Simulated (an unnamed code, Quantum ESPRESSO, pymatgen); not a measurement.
## SnO2 (Cassiterite): a ladder of relaxations against experiment

The experiment: a structure determination of SnO2 (Cassiterite) (doi:10.1107/S0108768197001468, 1997; from the Crystallography Open Database) gives coordinates of symmetry P4_2/mnm and, in the standard setting, a = 4.7374 Å, c = 3.1864 Å; the temperature isn't stated. The entry comes from a compilation or from a paper whose title names another subject. Of 4 other database entries left by a screen for date, conditions and known doubts (one for each paper, copies merged, outliers from papers on other subjects dropped), 4 agree within 0.3 % on the edges; their volumes differ by -0.1 to +0.6 %. The runs start from another database entry of the same phase, not among these (a = 4.7357 Å, c = 3.1873 Å). The calculations give a static lattice, without the thermal and zero-point expansion that the measured cell holds, so a cell somewhat smaller than measured can be the better one. How near does each level of theory come, and at what cost?

Program: the unnamed code. Level of theory: plane-wave DFT, scalar-relativistic, without spin-orbit coupling; levels PBE, LDA, RPBE, r2SCAN, PBE-D3(BJ), PBE-D4 and r2SCAN+rVV10, program as each step says. Results are calculated unless marked as measured.

## Step 1: Starting point

The structure is tetragonal, space group P4_2/mnm (No. 136). The conventional cell has a = 4.736 Å, b = 4.736 Å, c = 3.187 Å, α = 90.00°, β = 90.00°, γ = 90.00°. Nearest to Sn lie 6 O at 2.04 to 2.06 Å. O has 3 Sn at 2.04 to 2.06 Å nearest. Farther neighbours and most contacts between anions are not listed.

## Step 2: PBE, the base run

The work starts with PBE at the base settings of this series. The cutoff is 420 eV.

The input, input.yaml:

```yaml
crystal:
  lattice:
    - [4.7357, 0.0, 0.0]
    - [0.0, 4.7357, 0.0]
    - [0.0, 0.0, 3.18732]
  atoms:
    - { symbol: Sn, position: [0.0, 0.0, 0.0] }
    - { symbol: Sn, position: [0.5, 0.5, 0.5] }
    - { symbol: O, position: [0.3053, 0.3053, 0.0] }
    - { symbol: O, position: [0.1947, 0.8053, 0.5] }
    - { symbol: O, position: [0.6947, 0.6947, 0.0] }
    - { symbol: O, position: [0.8053, 0.1947, 0.5] }
kpoints:
  mp_grid: { grid: [6, 6, 8] }
scf:
  occupations: { method: fermi_dirac, width: 0.05 }
hamiltonian:
  xc: pbe
  pseudopotentials: { kind: paw, paw: { folder: soft_1 } }
relax:
  f_tol: 0.01
  max_steps: 60
  cell: { stress_tol: 0.02 }
output:
  forces: true
  stress: true
  write_density: true
  write_potential: true
  elf: true
  volumetric_format: npy
```

Command:

```
$ dft run input.yaml --threads 4 --pin off --max-ram 10240MiB --backend cpu --events-out ev --progress --plain --runs-dir out
```

Numbers of over 12 decimals in the logs are rounded to 6 here.

The program printed:

```text
Engine: dft, aarch64-unknown-linux-gnu
Pseudopotentials: kind: paw
Pseudopotential: Sn, paw, valence charge 14, recommended cutoff 420 eV (normal), soft_1/Sn.paw
Pseudopotential: O, paw, valence charge 6, recommended cutoff 420 eV (normal), soft_1/O.paw
Functional definition: PBE
  parameter kappa = 0.804
  parameter beta = 0.066725
  exchange = pbe_x(kappa = kappa, mu = beta*pi^2/3)
  correlation = pbe_c(beta = beta)
Crystal: 6 atoms, lattice volume = 71.482 Å³
Basis set: ecut = 420 eV, 1411 PW (Γ), exchange–correlation on 64×64×48 points (8 copies of the dense FFT grid, shifted against one another)
Bands: 32, of which v1, the nominal top of the filled ones, is band 26 counted from 1 (25 counted from 0)
Symmetry: 16 space group operations
Space group: P42/mnm (ITA 136), of the structure as read, at distance tolerance 4.2e-5 Å
k-points: 50 of 288
Non-local potential: Sn, projectors of the file, l = 0: 2, l = 1: 2, l = 2: 2, l = 3: 1
Non-local potential: O, projectors of the file, l = 0: 2, l = 1: 2, l = 2: 1
PAW form: soft (Blöchl's): semilocal exchange-correlation on the pseudo side does not see the compensation charge
PAW one-centre angular grid: Sn, 590 points (default); XC on 64 Gauss nodes
PAW one-centre angular grid: O, 110 points (default); XC on 64 Gauss nodes
Initial density: superposition of atomic densities (chi_scale 0.1, normalization cell, long waves kept (reshape's long-wave potential 0.00 eV rms))
Initial wavefunctions: pseudopotential atomic-orbital guess
Functional: x = pbe(κ = 0.804, μ = 0.219515), c = pbe(β = 0.066725)
SCF iter   1: F=—  HF=-14318.858265 eV  |F-HF|=—  |Δ(HF+E_count)|=         —  Δρ=8.12e-2  dr2=3.73e0  ethr=3.10e-3  ⟨swp⟩=6.2  Hψ=7536  notcnv=0  defer=4
preconditioner: auto → Resta (q_TF=auto, 2.587 Å⁻¹)  ε∞=3.5  [insulator: Δε(μ)=1.729 eV  Ē_g=20.190 eV  σ=0.050 eV  W_gap=1.00  n_scr=18 (ndim 8)  ℏωp=31.7 eV  f_vac=0.000  D(μ)=0.00/eV (n_scr^D=0)  ε∞_Penn≈3.5]
SCF iter   2: F=—  HF=-14318.058445 eV  |F-HF|=—  |Δ(HF+E_count)|=   8.00e-1  Δρ=3.72e-2  dr2=5.10e-1  ethr=3.10e-3  ⟨swp⟩=2.4  Hψ=3102  notcnv=0  defer=90
SCF iter   3: F=—  HF=-14318.012448 eV  |F-HF|=—  |Δ(HF+E_count)|=   4.60e-2  Δρ=1.37e-2  dr2=7.87e-2  ethr=9.81e-4  ⟨swp⟩=2.1  Hψ=1780  notcnv=0  defer=90
SCF iter   4: F=—  HF=-14318.023038 eV  |F-HF|=—  |Δ(HF+E_count)|=   1.06e-2  Δρ=1.73e-3  dr2=2.23e-3  ethr=1.51e-4  ⟨swp⟩=3.0  Hψ=2630  notcnv=0  defer=90
SCF iter   5: F=—  HF=-14318.024881 eV  |F-HF|=—  |Δ(HF+E_count)|=   1.84e-3  Δρ=6.48e-4  dr2=2.21e-4  ethr=4.28e-6  ⟨swp⟩=2.0  Hψ=2683  notcnv=0  defer=90
SCF iter   6: F=—  HF=-14318.025140 eV  |F-HF|=—  |Δ(HF+E_count)|=   2.59e-4  Δρ=7.81e-5  dr2=3.98e-6  ethr=4.25e-7  ⟨swp⟩=2.0  Hψ=2328  notcnv=0  defer=90
SCF iter   7: F=—  HF=-14318.025106 eV  |F-HF|=—  |Δ(HF+E_count)|=   3.37e-5  Δρ=1.28e-5  dr2=1.16e-7  ethr=7.65e-9  ⟨swp⟩=2.2  Hψ=2531  notcnv=0  defer=90
SCF iter   8: F=-14318.025107 eV  HF=-14318.025107 eV  |F-HF|=6.74e-9  |Δ(HF+E_count)|=   1.38e-7  Δρ=2.56e-6  dr2=5.38e-9  ethr=1.92e-10  ⟨swp⟩=9.2  Hψ=10597  notcnv=0
SCF 1 converged in 8 iterations: F = -14318.025107 eV  dr2 = 5.38e-9
  greatest PAW one-centre occupation: 0.996 electrons in one spin orbital (limit 2), on the Sn atom at site 0 (counted from 0), in its partial waves of l = 2
relax step   1: F+E_penalty+E_count = -14318.02510662 eV  Δ(F+E_penalty+E_count) = +0.000e0 eV  max|allowed force component| = 1.484e-2 eV/Å  Δτ_max = 0.0000 Å  P = +10.791 GPa  Ω = 71.482 Å³  (8 SCF iters, dr2 threshold 1.00e-7 eV, accepted)
[... from here on, the SCF cycles and remarks between the steps are left out ...]
relax step   2: F+E_penalty+E_count = -14318.13824689 eV  Δ(F+E_penalty+E_count) = -1.131e-1 eV  max|allowed force component| = 2.818e-2 eV/Å  Δτ_max = 0.0064 Å  P = +0.583 GPa  Ω = 74.986 Å³  energy of the carried Pulay correction = -7.735e-3 eV  (6 SCF iters, dr2 threshold 6.00e-7 eV, accepted)
relax step   3: F+E_penalty+E_count = -14318.13877609 eV  Δ(F+E_penalty+E_count) = -5.292e-4 eV  max|allowed force component| = 5.079e-2 eV/Å  Δτ_max = 0.0015 Å  P = -0.014 GPa  Ω = 75.277 Å³  energy of the carried Pulay correction = -8.360e-3 eV  (4 SCF iters, dr2 threshold 6.00e-7 eV, accepted)
relax step   4: F+E_penalty+E_count = -14318.13922897 eV  Δ(F+E_penalty+E_count) = -4.529e-4 eV  max|allowed force component| = 5.023e-3 eV/Å  Δτ_max = 0.0032 Å  P = +0.027 GPa  Ω = 75.309 Å³  energy of the carried Pulay correction = -8.428e-3 eV  (4 SCF iters, dr2 threshold 1.61e-7 eV, accepted)
relax step   5: F+E_penalty+E_count = -14318.13921960 eV  Δ(F+E_penalty+E_count) = +9.377e-6 eV  max|allowed force component| = 9.493e-6 eV/Å  Δτ_max = 0.0004 Å  P = +0.003 GPa  Ω = 75.318 Å³  energy of the carried Pulay correction = -8.448e-3 eV  (4 SCF iters, dr2 threshold 1.35e-8 eV, accepted)
relax step   6: F+E_penalty+E_count = -14318.15119528 eV  Δ(F+E_penalty+E_count) = -1.198e-2 eV  max|allowed force component| = 3.086e-4 eV/Å  Δτ_max = 0.0000 Å  P = +0.308 GPa  Ω = 75.318 Å³  stress off target by 3.34e-1 GPa  SCF on the basis re-selected at this cell (its energy is not comparable with the rows above)  (7 SCF iters)
relax step   7: F+E_penalty+E_count = -14318.15103109 eV  Δ(F+E_penalty+E_count) = +1.642e-4 eV  max|allowed force component| = 1.316e-5 eV/Å  Δτ_max = 0.0003 Å  P = +0.009 GPa  Ω = 75.456 Å³  energy of the carried Pulay correction = -3.111e-4 eV  (4 SCF iters, dr2 threshold 2.79e-7 eV, accepted)
relax step   8: F+E_penalty+E_count = -14318.15132093 eV  Δ(F+E_penalty+E_count) = -2.898e-4 eV  max|allowed force component| = 3.579e-5 eV/Å  Δτ_max = 0.0000 Å  P = +0.012 GPa  Ω = 75.456 Å³  stress off target by 1.74e-2 GPa  SCF on the basis re-selected at this cell (its energy is not comparable with the rows above)  (5 SCF iters)
basis re-selected at this cell: Δ(F+E_penalty+E_count) = -2.898e-4 eV, ΔP = +0.003 GPa vs the last step (what re-selecting the basis moved, of the pressure what is left beyond the Pulay correction that the steps carried, after the strain that the cell walked since its last selection, with what the two solves' SCF thresholds leave and, on support functions, any second-order correction that the steps lacked; it is no m [...]
SCF converged after 5 iterations
Free energy (F): -14318.151321 eV
Harris-Foulkes:  -14318.151321 eV  (|F-HF|=1.60e-10)
Internal energy: -14318.151313 eV  (E = F + TS)
E sigma→0 (E₀):  -14318.151317 eV
Entropy (-TS):   -0.000008 eV (-0.001 meV/atom)
Fermi energy:    9.134255 eV
--- Per-component energies (eV) ---
  E_band       = -152.501199
  E_kinetic    = 1013.635545
  E_local      = -3267.661684  (includes V_loc(G=0)·N_el)
  E_nonlocal   = 500.296973
  E_hartree    = 1478.534603
  E_xc         = -534.928374
  E_vxc        = -522.677362  (∫ρ·V_xc dr)
  E_paw        = -9399.339431  (= ΣΔE_a)
  E_vpaw       = -833.167720  (= ΣTr[D̂ρ^β])
  E_aug_tail   = 0.003803  (compensation charges beyond the density's cutoff)
  E_ewald      = -4108.692748
  E_smearing   = -0.000008  (= −TS)
  E_closure    = 0.000000  (closes the sum)
  Σ components = -14318.151321   (vs F -14318.151321, Δ=0.00e0)
--- Forces (eV/Å), atoms counted from 1 ---
  atom   1  Sn    -0.00000000     0.00000000     0.00000000
  atom   2  Sn    -0.00000000     0.00000000     0.00000000
  atom   3  O      0.00003579     0.00003579     0.00000000
  atom   4  O     -0.00003579     0.00003579     0.00000000
  atom   5  O     -0.00003579    -0.00003579     0.00000000
  atom   6  O      0.00003579    -0.00003579     0.00000000
  max |Σ_I F_I| component: 1.73e-18 eV/Å
--- Stress (GPa, compression-positive) ---
        0.017449       0.000000       0.000000
        0.000000       0.017449       0.000000
        0.000000       0.000000       0.001751
  P = ⅓ Tr σ = 0.0122 GPa (0.122 kbar)
--- Band table (eV; the first three rows and the last of 50) ---
  k-point 0: bands = [... 22 lower, 7.5327, 8.0452, 8.0452, 8.7786, 9.4621, 14.4873, 14.8662, 14.8662, ... 2 higher]
  k-point 1: bands = [... 22 lower, 6.9987, 8.0688, 8.0688, 8.6611, 10.4735, 14.7630, 15.4879, 15.4879, ... 2 higher]
  k-point 2: bands = [... 22 lower, 6.2664, 7.9730, 7.9730, 8.3264, 12.0565, 15.1464, 16.8613, 16.8613, ... 2 higher]
  k-point 49: bands = [... 22 lower, 7.8661, 7.8661, 8.0032, 8.0032, 13.1490, 13.1490, 17.4094, 17.4094, ... 2 higher]
--- Relaxed structure (6 steps of the walk, 6 accepted, 2 SCFs on fresh bases) ---
  F+E_penalty+E_count = -14318.15132093 eV   max|allowed force component| = 3.579e-5 eV/Å   (the final SCF, on the basis selected at the relaxed cell)
  cell:  # Å, volume = 75.4557 Å³
    - [4.827316, 0, 0.0]
    - [0, 4.827316, 0.0]
    - [0.0, 0.0, 3.238027]
  atoms:
    - { symbol: Sn, position: [0, -1.182868683512143e-19, 0.0] }
    - { symbol: Sn, position: [0.5, 0.5, 0.5] }
    - { symbol: O, position: [0.306597, 0.306597, 0.0] }
    - { symbol: O, position: [0.193403, 0.806597, 0.5] }
    - { symbol: O, position: [0.693403, 0.693403, 0.0] }
    - { symbol: O, position: [0.806597, 0.193403, 0.5] }
```

Elapsed: 13 s, on 4 threads of Arm Neoverse V1, shared host; peak memory 0.48 GiB.

Step by step:

| step | energy less that of the first step (eV) | largest force component (eV/Å) | pressure (GPa) | volume (Å³) |
| --- | --- | --- | --- | --- |
| 1 | 0.0000 | 0.0148 | 10.79 | 71.48 |
| 2 | -0.1131 | 0.0282 | 0.58 | 74.99 |
| 3 | -0.1137 | 0.0508 | -0.01 | 75.28 |
| 4 | -0.1141 | 0.0050 | 0.03 | 75.31 |
| 5 | -0.1141 | 0.0000 | 0.00 | 75.32 |
| 6* | -0.1261 | 0.0003 | 0.31 | 75.32 |
| 7 | -0.1259 | 0.0000 | 0.01 | 75.46 |
| 8* | -0.1262 | 0.0000 | 0.01 | 75.46 |

Relaxation steps marked * repeat the geometry before them on a plane-wave basis chosen anew for their cell, so energy and pressure can jump there.

Forces are held to the 16 operations that the run works with; a distortion that breaks them can't arise in this run.

| conventional cell, symmetrised | before | after | change |
| --- | --- | --- | --- |
| a (Å) | 4.736 | 4.827 | +1.9 % |
| b (Å) | 4.736 | 4.827 | +1.9 % |
| c (Å) | 3.187 | 3.238 | +1.6 % |
| volume (Å³/atom) | 11.91 | 12.58 | +5.6 % |

The relaxed structure:

```
Sn O
1.0
     4.82732    0.00000    0.00000
     0.00000    4.82732    0.00000
     0.00000    0.00000    3.23803
Sn O
2 4
Cartesian
  0.0000 0.0000 0.0000
  2.4137 2.4137 1.6190
  1.4800 1.4800 0.0000
  0.9336 3.8937 1.6190
  3.3473 3.3473 0.0000
  3.8937 0.9336 1.6190
```

Conventional cell: a = 4.8273 Å (+1.90 %), c = 3.2380 Å (+1.62 %); volume 12.576 Å³ an atom.

PBE: volume error +5.5 %.

Electrostatic potential energy in the ab plane at fractional z = 0.000, with atoms of Sn and O within 0.2 Å of it. With pseudopotentials it is smooth inside the atoms' cores, unlike the true potential.

Ten even steps from '_' (-30 eV) to '@' (15 eV), each cell a mean:
```
@@++::**%%@@@@@@@@@@%%++::##
--::==##@@@@@@@@@@%%%%**--::
==++##%%@@@@@@@@##----****++
%%%%%%@@@@@@@@%%--____--%%%%
@@@@@@@@@@@@@@%%::____--%%@@
@@@@@@@@@@@@%%%%**::--##@@@@
@@@@@@@@@@%%%%%%%%%%%%@@@@@@
@@@@@@##++**%%%%%%@@@@@@@@@@
@@@@%%::__..**%%@@@@@@@@@@@@
%%@@**______++@@@@@@@@@@@@%%
**####::__::##@@@@@@@@%%##**
::--**##**%%@@@@@@@@%%##==::
##----##@@@@@@@@@@@@%%++::++
@@##::**%%@@@@@@@@@@%%==--@@
```
Columns run along a (4.8 Å; values clipped at the 3rd and 97th percentile), rows up along b (4.8 Å). Atoms in or near the plane, at fractional coordinates: Sn at (0.00, 0.00), O at (0.31, 0.31), O at (0.69, 0.69).

Valence density in the ab plane at fractional z = 0.000, with atoms of Sn and O within 0.2 Å of it. It is the smooth field of the valence electrons, not physical close to the nuclei.

Values in e/Å³, 14 rows by 14 columns, each cell a mean:
```
 9  5  1  0  0  0  0  0  0  0  0  1  3  8
 3  2  1  0  0  0  0  0  0  1  1  1  1  3
 1  0  0  0  0  0  0  0  1  3  3  1  1  1
 0  0  0  0  0  0  0  1  3  6  6  3  1  0
 0  0  0  0  0  0  0  1  2  6  6  3  1  0
 0  0  0  0  0  0  0  0  1  2  3  1  0  0
 0  0  0  0  0  0  0  0  0  1  1  0  0  0
 0  0  0  1  2  1  0  0  0  0  0  0  0  0
 0  0  1  3  5  3  1  0  0  0  0  0  0  0
 0  0  1  5  8  5  2  0  0  0  0  0  0  0
 0  0  1  3  5  3  1  0  0  0  0  0  0  0
 2  1  1  1  1  1  0  0  0  0  0  0  1  1
 7  4  1  0  0  0  0  0  0  0  0  0  2  5
12  7  2  0  0  0  0  0  0  0  0  1  3  9
```
Columns run along a (4.8 Å), rows up along b (4.8 Å). Atoms in or near the plane, at fractional coordinates: Sn at (0.00, 0.00), O at (0.31, 0.31), O at (0.69, 0.69).

## Step 3: LDA

LDA binds too strongly as a rule, so it should give a small cell.

input.yaml: that of step 2 with these lines changed.

```diff
@@ -17,4 +17,4 @@
 hamiltonian:
-  xc: pbe
-  pseudopotentials: { kind: paw, paw: { folder: soft_1 } }
+  xc: lda
+  pseudopotentials: { kind: paw, paw: { folder: soft_1 }, xc_functional: pbe }
 relax:
@@ -26,5 +26 @@
   stress: true
-  write_density: true
-  write_potential: true
-  elf: true
-  volumetric_format: npy
```

The program printed:

```text
[...]
Crystal: 6 atoms, lattice volume = 71.482 Å³
Basis set: ecut = 420 eV, 1411 PW (Γ)
Bands: 32, of which v1, the nominal top of the filled ones, is band 26 counted from 1 (25 counted from 0)
Symmetry: 16 space group operations
[...]
k-points: 50 of 288
[...]
cell:  # Å, volume = 71.0460 Å³
    - [4.720166, 0, 0.0]
    - [0, 4.720166, 0.0]
    - [0.0, 0.0, 3.188786]
  atoms:
    - { symbol: Sn, position: [0, 0, 0.0] }
    - { symbol: Sn, position: [0.5, 0.5, 0.5] }
    - { symbol: O, position: [0.306075, 0.306075, 0.0] }
    - { symbol: O, position: [0.193925, 0.806075, 0.5] }
    - { symbol: O, position: [0.693925, 0.693925, 0.0] }
    - { symbol: O, position: [0.806075, 0.193925, 0.5] }
[key lines of the parts left out:]
SCF converged after 4 iterations
Free energy (F): -13980.541738 eV
Fermi energy:    9.905534 eV
P = ⅓ Tr σ = -0.0015 GPa (-0.015 kbar)
```

It took 9.6 s on 4 threads; peak memory 0.47 GiB.

The PAW files were generated with PBE; the program regenerates their frozen core and local potential for this functional.

Conventional cell: a = 4.7202 Å (-0.36 %), c = 3.1888 Å (+0.08 %); volume 11.841 Å³ an atom.

LDA: volume error -0.7 %, against +5.5 % for PBE; the edges move by 2.22 % at most.

## Step 4: RPBE

RPBE strengthens the exchange enhancement, which loosens bonds further than PBE does.

input.yaml: that of step 3 with these lines changed.

```diff
@@ -17,4 +17,4 @@
 hamiltonian:
-  xc: lda
-  pseudopotentials: { kind: paw, paw: { folder: soft_1 }, xc_functional: pbe }
+  xc: rpbe
+  pseudopotentials: { kind: paw, paw: { folder: soft_1 } }
 relax:
```

The program printed:

```text
[...]
Crystal: 6 atoms, lattice volume = 71.482 Å³
Basis set: ecut = 420 eV, 1411 PW (Γ), exchange–correlation on 64×64×48 points (8 copies of the dense FFT grid, shifted against one another)
Bands: 32, of which v1, the nominal top of the filled ones, is band 26 counted from 1 (25 counted from 0)
Symmetry: 16 space group operations
[...]
k-points: 50 of 288
[...]
cell:  # Å, volume = 77.3219 Å³
    - [4.876026, 0, 0.0]
    - [0, 4.876026, 0.0]
    - [0.0, 0.0, 3.252148]
  atoms:
    - { symbol: Sn, position: [0, 0, 0.0] }
    - { symbol: Sn, position: [0.5, 0.5, 0.5] }
    - { symbol: O, position: [0.306962, 0.306962, 0.0] }
    - { symbol: O, position: [0.193038, 0.806962, 0.5] }
    - { symbol: O, position: [0.693038, 0.693038, 0.0] }
    - { symbol: O, position: [0.806962, 0.193038, 0.5] }
[key lines of the parts left out:]
SCF converged after 6 iterations
Free energy (F): -14342.157861 eV
Fermi energy:    8.862327 eV
P = ⅓ Tr σ = 0.0060 GPa (0.060 kbar)
```

It took 13 s on 4 threads; peak memory 0.47 GiB; 49 s of CPU time.

Conventional cell: a = 4.8760 Å (+2.93 %), c = 3.2521 Å (+2.06 %); volume 12.887 Å³ an atom.

RPBE: volume error +8.1 %, against +5.5 % for PBE; the edges move by 1.01 % at most.

## Step 5: r2SCAN

The meta-GGA r2SCAN adds the kinetic-energy density and is more flexible than a GGA; it wants a higher cutoff. The cutoff is 500 eV.

input.yaml: that of step 4 with these lines changed.

```diff
@@ -17,3 +17,3 @@
 hamiltonian:
-  xc: rpbe
+  xc: r2scan
   pseudopotentials: { kind: paw, paw: { folder: soft_1 } }
```

The program printed:

```text
[...]
Crystal: 6 atoms, lattice volume = 71.482 Å³
Basis set: ecut = 500 eV, 1835 PW (Γ), exchange–correlation on 144×144×96 points (64 copies of the dense FFT grid, shifted against one another)
Bands: 32, of which v1, the nominal top of the filled ones, is band 26 counted from 1 (25 counted from 0)
Symmetry: 16 space group operations
[...]
k-points: 50 of 288
[...]
cell:  # Å, volume = 72.4659 Å³
    - [4.758669, 0, 0.0]
    - [0, 4.758669, 0.0]
    - [0.0, 0.0, 3.200092]
  atoms:
    - { symbol: Sn, position: [0, 0, 0.0] }
    - { symbol: Sn, position: [0.5, 0.5, 0.5] }
    - { symbol: O, position: [0.305905, 0.305905, 0.0] }
    - { symbol: O, position: [0.194095, 0.805905, 0.5] }
    - { symbol: O, position: [0.694095, 0.694095, 0.0] }
    - { symbol: O, position: [0.805905, 0.194095, 0.5] }
[key lines of the parts left out:]
SCF converged after 6 iterations
Free energy (F): -14352.567404 eV
Fermi energy:    9.839220 eV
P = ⅓ Tr σ = -0.0079 GPa (-0.079 kbar)
```

Wall time 20 s (4 threads); peak memory 0.61 GiB.

The PAW files were generated with PBE; the program regenerates their frozen core for this functional.

Conventional cell: a = 4.7587 Å (+0.45 %), c = 3.2001 Å (+0.43 %); volume 12.078 Å³ an atom.

r2SCAN: volume error +1.3 %, against +5.5 % for PBE; the edges move by 1.42 % at most.

(Part 1 of 2 ends here.)

[Logs are printed without paths, hosts, clocks, repeated set-up lines and the standing remarks that a program may print on its own settings, such as how far it seeks lower states.]

[Hosts, paths, dates, database ids (printed as entryN), source tags and the programs' standing remarks are cut or masked in the printed files.]

[Quantum ESPRESSO's closing line is left out.]

[This study's Quantum ESPRESSO runs used version 7.5.]
